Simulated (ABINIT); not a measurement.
# A GW chain in ABINIT: BiTeI (P3m1), part 3 of 3

Wanted: ground state, empty states, screening and self-energy for BiTeI (P3m1).

ABINIT 10.8.3; LDA and many-body steps on it, plane waves. Known limits of the many-body steps: not at the basis limit; no spin-orbit coupling; coarse k mesh.

So far. Step 3 (Bands along the symmetry lines): The gap is 1.079 eV, −0.034 eV from the run before at this level. Step 4 (Empty states on the mesh, 3×3×2 mesh, 126 bands): On this mesh the gap is 1.113 eV.

### 5. Screening, 3×3×2 mesh, 116 bands, screening to 108.8 eV

The RPA dielectric matrix is built and inverted for each q.

This step: RPA screening on LDA, plane waves, norm-conserving pseudopotentials.

File run.abi:

```
acell 3*1.0 Angstrom
rprim 
  4.339000001720 -0.000000000399 0.000000000000
  -2.169500000514 3.757684228710 0.000000000000
  0.000000000000 0.000000000000 6.854000000000
ntypat 3
znucl 83 52 53
natom 3
typat 1 2 3
xred 
  -0.000000000000 -0.000000000000 0.921045105949
  0.666666666667 0.333333333333 0.674954292903
  0.333333333333 0.666666666667 0.223300591148
pp_dirpath "pseudos"
pseudos "Bi.upf, Te.upf, I.upf"
ecut 39
ngkpt 3 3 2
nshiftk 1
shiftk 0 0 0
kptopt 1
chksymbreak 0
istwfk *1
occopt 1
irdwfk 1
optdriver 3
nband 116
ecuteps 4
inclvkb 2
awtr 1
symchi 1
indata_prefix "in"
outdata_prefix "out"
tmpdata_prefix "tmp"
```

Command:

```console
$ OMP_NUM_THREADS=1 mpirun -n 8 abinit run.abi > log
```

Numbers of over 12 decimals in the logs are rounded to 6 here.

Output:

```text
.Version 10.8.3 of ABINIT. v10.8.2 released Aug 2026.

 Symmetries : space group P3 m 1 (#156); Bravais hP (primitive hexag.)
[... echo of the input left out ...]
== DATASET  1 ==================================================================
-   mpi_nproc: 8, omp_nthreads: 1 (-1 if OMP is not activated)

--- !DatasetInfo
iteration_state: {dtset: 1, }
dimensions: {natom: 3, nkpt: 6, mband: 116, nsppol: 1, nspinor: 1, nspden: 1, mpw: 8832, }
cutoff_energies: {ecut:  39.0, pawecutdg:  -1.0, }
electrons: {nelect:   6.40000000E+01, charge:   0.00000000E+00, occopt:   1.00000000E+00, tsmear:   1.00000000E-02, }

 SCREENING: Calculation of the susceptibility and dielectric matrices

 Based on a program developped by R.W. Godby, V. Olevano, G. Onida, and L. Reining.
 Incorporated in ABINIT by V. Olevano, G.-M. Rignanese, and M. Torrent.
.Using double precision arithmetic ; gwpc =  8

[... cell and pseudopotentials left out ...]
--------------------------------------------------------------------------------

 ==== K-mesh for the wavefunctions ====
 Number of points in the irreducible wedge :     6
[... list of points left out ...]
 Together with  6 symmetry operations and time-reversal symmetry
 yields    18 points in the full Brillouin Zone.

 ==== Q-mesh for the screening function ====
 Number of points in the irreducible wedge :     6
[... list of points left out ...]
 Together with  6 symmetry operations and time-reversal symmetry
 yields    18 points in the full Brillouin Zone.

 setmesh: FFT mesh size selected  =    27x   27x   50
          total number of points  =        36450

 vcoul_init : cutoff-mode = AUXILIARY_FUNCTION
 q-points for optical limit:   1
     1)      0.000010    0.000020    0.000030

- screening: taking advantage of time-reversal symmetry
- Maximum band index for partially occupied states nbvw = 32
- Remaining bands to be divided among processors   nbcw = 84
- Number of bands treated by each node ~10

 Number of electrons calculated from density =   64.0000; Expected =   64.0000
 average of density, n =  0.084865
 r_s =    1.4117
 omega_plasma =   28.1009 [eV]

 calculating chi0 at frequencies [eV] :
  1    0.000000E+00    0.000000E+00
  2    0.000000E+00    2.810090E+01

--------------------------------------------------------------------------------
  q-point number  1        q = ( 0.000000, 0.000000, 0.000000) [r.l.u.]
--------------------------------------------------------------------------------
[... chi0 elements left out ...]
 For q-point:  0.000010 0.000020 0.000030
  dielectric constant =  15.6273
  dielectric constant without local fields =  18.8814

  Average fulfillment of the sum rule on Im[epsilon] for q-point    1 :     49.72  [%]
[... wings left out ...]
  q-point number  2        q = ( 0.333333, 0.000000, 0.000000) [r.l.u.]
--------------------------------------------------------------------------------
[... chi0 elements left out ...]
  Average fulfillment of the sum rule on Im[epsilon] for q-point    2 :     54.84  [%]

 [... 4 further q-points ...]
```

The job ended after 73 s (8 MPI ranks of Arm Neoverse N1, shared host; peak memory 2.2 GiB; 9.7 min of CPU time).

Numbers from this step:

| Property | Result |
| --- | --- |
| ε∞ with local fields, on this mesh, along the program's q direction | 15.63 |
| the same without local fields | 18.88 |
| plasma frequency | 28.10 eV |
| plane waves in the screening matrix | 299 |

Local fields lower ε∞ by 17 %. On a Γ-centred mesh this coarse the value itself is usually too large, while a short band sum pulls it down.

### 6. Self-energy, 3×3×2 mesh, 116 bands, screening to 108.8 eV

The self-energy is evaluated for the states that the input lists, and the levels follow from it, in one-shot runs by the linearised quasiparticle equation.

This step: G0W0 on LDA, plane waves, norm-conserving pseudopotentials.

Edit run.abi of step 5 so:

```diff
@@ -24,8 +24,17 @@
 irdwfk 1
-optdriver 3
+optdriver 4
 nband 116
+gwcalctyp 0
+ecutsigx 39
+symsigma 1
+nkptgw 2
+kptgw 
+  0.0000000000 0.0000000000 0.5000000000
+  0.0000000000 0.0000000000 0.0000000000
+bdgw 
+  30 35
+  30 35
 ecuteps 4
-inclvkb 2
-awtr 1
-symchi 1
+irdscr 1
+ppmodel 1
 indata_prefix "in"
```

Output:

```text
.Version 10.8.3 of ABINIT. v10.8.2 released Aug 2026.

 Symmetries : space group P3 m 1 (#156); Bravais hP (primitive hexag.)
[... echo of the input left out ...]
== DATASET  1 ==================================================================
-   mpi_nproc: 8, omp_nthreads: 1 (-1 if OMP is not activated)

--- !DatasetInfo
iteration_state: {dtset: 1, }
dimensions: {natom: 3, nkpt: 6, mband: 116, nsppol: 1, nspinor: 1, nspden: 1, mpw: 8832, }
cutoff_energies: {ecut:  39.0, pawecutdg:  -1.0, }
electrons: {nelect:   6.40000000E+01, charge:   0.00000000E+00, occopt:   1.00000000E+00, tsmear:   1.00000000E-02, }

 SIGMA: Calculation of the GW corrections

 Based on a program developped by R.W. Godby, V. Olevano, G. Onida, and L. Reining.
 Incorporated in ABINIT by V. Olevano, G.-M. Rignanese, and M. Torrent.
.Using double precision arithmetic ; gwpc =  8

[... cell and pseudopotentials left out ...]
--------------------------------------------------------------------------------

 ==== K-mesh for the wavefunctions ====
 Number of points in the irreducible wedge :     6
[... list of points left out ...]
 Together with  6 symmetry operations and time-reversal symmetry
 yields    18 points in the full Brillouin Zone.

 ==== Q-mesh for screening function ====
 Number of points in the irreducible wedge :     6
[... list of points left out ...]
 Together with  6 symmetry operations and time-reversal symmetry
 yields    18 points in the full Brillouin Zone.

 vcoul_init : cutoff-mode = AUXILIARY_FUNCTION
 q-points for optical limit:   1
     1)      0.000010    0.000020    0.000030
 setmesh: FFT mesh size selected  =    40x   40x   75
          total number of points  =       120000

 Number of electrons calculated from density =   64.0000; Expected =   64.0000
 average of density, n =  0.084865
 r_s =    1.4117
 omega_plasma =   28.1009 [eV]

 === KS Band Gaps ===
  >>>> For spin  1
   Minimum direct gap =   1.1126 [eV], located at k-point      :   0.0000  0.0000  0.5000
   Fundamental gap    =   1.1126 [eV], Top of valence bands at :   0.0000  0.0000  0.5000
                                       Bottom of conduction at :   0.0000  0.0000  0.5000
 SIGMA fundamental parameters:
 PLASMON POLE MODEL  1
 number of plane-waves for SigmaX                 8785
 number of plane-waves for SigmaC and W            299
 number of plane-waves for wavefunctions          8785
 number of bands                                   116
 number of independent spin polarizations            1
 number of spinorial components                      1
 number of k-points in IBZ                           6
 number of q-points in IBZ                           6
 number of symmetry operations                       6
 number of k-points in BZ                           18
 number of q-points in BZ                           18
 number of frequencies for dSigma/dE                 9
 frequency step for dSigma/dE [eV]                0.25
 number of omega for Sigma on real axis              0
 max omega for Sigma on real axis  [eV]           0.00
 zcut for avoiding poles [eV]                     0.10

 EPSILON^-1 parameters (SCR file):
 dimension of the eps^-1 matrix on file            299
 dimension of the eps^-1 matrix used               299
 number of plane-waves for wavefunctions          8785
 number of bands                                   116
 number of q-points in IBZ                           6
 number of frequencies                               2
 number of real frequencies                          1
 number of imag frequencies                          1

 matrix elements of self-energy operator (all in [eV])

 Perturbative Calculation

--- !SelfEnergy_ee
iteration_state: {dtset: 1, }
kpoint     : [   0.000,    0.000,    0.500, ]
spin       : 1
KS_gap     :    1.113
QP_gap     :    1.587
Delta_QP_KS:    0.474
data: !SigmaeeData |
     Band     E0 <VxcDFT>   SigX SigC(E0)      Z dSigC/dE  Sig(E)    E-E0       E
       30   4.036 -13.201 -15.295   1.876   0.789  -0.267 -13.374  -0.173   3.863
       31   4.036 -13.201 -15.295   1.876   0.789  -0.267 -13.374  -0.173   3.863
       32   4.650 -13.117 -14.061   1.131   0.794  -0.260 -12.969   0.148   4.798
       33   5.763 -11.988  -8.336  -2.879   0.805  -0.243 -11.366   0.622   6.385
       34   6.473 -12.278  -8.579  -2.821   0.800  -0.250 -11.575   0.703   7.176
       35   6.473 -12.278  -8.579  -2.821   0.800  -0.250 -11.575   0.703   7.176

--- !SelfEnergy_ee
iteration_state: {dtset: 1, }
kpoint     : [   0.000,    0.000,    0.000, ]
spin       : 1
KS_gap     :    2.320
QP_gap     :    2.768
Delta_QP_KS:    0.448
data: !SigmaeeData |
     Band     E0 <VxcDFT>   SigX SigC(E0)      Z dSigC/dE  Sig(E)    E-E0       E
       30   3.813 -13.053 -15.018   1.840   0.788  -0.269 -13.152  -0.099   3.714
       31   3.813 -13.053 -15.018   1.840   0.788  -0.269 -13.152  -0.099   3.714
       32   3.891 -12.816 -14.116   1.461   0.791  -0.264 -12.688   0.128   4.019
       33   6.211 -11.991  -8.406  -2.865   0.800  -0.251 -11.415   0.576   6.787
       34   6.761 -12.608  -8.877  -2.852   0.798  -0.253 -11.907   0.702   7.463
       35   6.761 -12.608  -8.877  -2.852   0.798  -0.253 -11.907   0.702   7.463

== END DATASET(S) ==============================================================
================================================================================

 -outvars: echo values of variables after computation  --------
           etotal      0.0000000000E+00
            nband         116
             nkpt           6
          spgroup         156
 [... the other variables as echoed above ...]

 Calculation completed.
```

Elapsed: 18 s, on 8 MPI ranks; peak memory 1.6 GiB.

This step gave:

| Quantity | Value |
| --- | --- |
| G0W0 gap on the points computed | 1.587 eV |
| starting gap on the mesh | 1.113 eV |
| k of the valence top | 0, 0, 0.5 |
| k of the conduction bottom | 0, 0, 0.5 |
| Z at the valence top | 0.794 |
| Z at the conduction bottom | 0.805 |
| least direct G0W0 gap on the computed points | 1.587 eV |

The gap on the mesh goes from 1.11 eV to 1.59 eV, a correction of +0.47 eV.

Limits: finite bands, cutoff and mesh; no spin-orbit coupling; coarse k mesh. v1 is the top filled band, c1 the lowest empty one. Levels before and after the correction, in eV, zero at the valence-band top of each column:

|  | conduction bottom | valence top |
| --- | --- | --- |
| Kohn-Sham | 1.11 | 0.00 |
| G0W0 | 1.59 | 0.00 |

```
                     level  energy (eV)
Kohn-Sham  (0 0 0.5) v3-v2       -0.614
Kohn-Sham     (0 0 0.5) v1        0.000
Kohn-Sham     (0 0 0.5) c1        1.113
Kohn-Sham  (0 0 0.5) c2-c3        1.823
     G0W0  (0 0 0.5) v3-v2       -0.935
     G0W0     (0 0 0.5) v1        0.000
     G0W0     (0 0 0.5) c1        1.587
     G0W0  (0 0 0.5) c2-c3        2.378
```

### 7. Where the time went

Times are wall times on 8 MPI ranks of Arm Neoverse N1, shared host, good to a factor of about two.

| step | time | share | memory (GiB) |
| --- | --- | --- | --- |
| ground state | 2 min | 27 % | 0.89 |
| bands along the symmetry lines | 2.2 min | 30 % | 0.99 |
| empty states on the mesh | 1.7 min | 23 % | 0.76 |
| screening | 73 s | 17 % | 2.2 |
| self-energy | 18 s | 4 % | 1.6 |

### 8. Results

```json
{"LDA gap": "1.08 eV, indirect (only 34 meV under the direct gap)", "G0W0 gap on the mesh": "1.59 eV", "G0W0 gap over the zone (rigid shift)": "1.55 eV", "GW settings": "3×3×2 mesh, 116 bands, screening to 108.8 eV, Godby-Needs plasmon pole", "known limits": "not at the basis limit; no spin-orbit coupling; coarse k mesh"}
```

What this shows: G0W0 moves the gap on the mesh from 1.11 eV to 1.59 eV (+0.47 eV), with Z of 0.79 and 0.81 at the edges. The mesh misses the band edges by 0.03 eV in all; a rigid shift gives 1.55 eV for the zone. Local fields lower the RPA ε∞ on this mesh from 18.88 to 15.63; a Γ-centred mesh this coarse tends to raise both, most where the direct gap is narrow, while a short band sum lowers them. Only 2 of the mesh's irreducible points were corrected, so a valley elsewhere could overtake. Against experiment, by G0W0@LDA: the gap of 1.55 eV lies +1.17 eV from the measured 0.38 eV (kind not stated, quoted 2013). The calculation has static nuclei and no excitons; a measured gap holds zero-point and thermal motion, which mostly lowers it. A miss this large is more than these effects usually give: tightly bound excitons can cover part of it, absorption edges can read low, one-shot GW can overshoot, and the runs shown don't tell these apart. Bands and cutoff are finite, so the gap is not at the basis limit. The miss can reach some tenths of an eV and take either sign; the mesh is an error of its own. In the G0W0 run levels were corrected at 2 k points alone, so a gap called «on the mesh» is the least over those, and an edge elsewhere would be missed. The 3×3×2 mesh is coarse for this cell, which bears on the long-range parts of exchange and screening. Where an edge is built on 6p states of lead, bismuth or thallium, scalar-relativistic gaps usually stand too wide, by a few tenths to over one eV. The many-body steps are scalar-relativistic: spin-orbit coupling is not in them.

[Paths, hosts, dates, memory and timing lines, banners, echoed tables and standing remarks are left out of the program output.]

[Logs are printed without paths, hosts, clocks, repeated set-up lines and the standing remarks that a program may print on its own settings, such as how far it seeks lower states.]

[Runs of the session that timed out or met a known fault of the program may be left out.]

[Hosts, paths, dates, database ids (printed as entryN), source tags and the programs' standing remarks are cut or masked in the printed files.]

[G0W0 gaps are taken among the corrected bands and points alone; a level outside them can change the order at an edge.]

[Where the unnamed code stands beside ABINIT at settings called matched, ABINIT's density can come from a denser mesh and the files from another edition; pairs whose starting gaps differed by over 0.03 eV were left out, so agreement reads better than it is.]
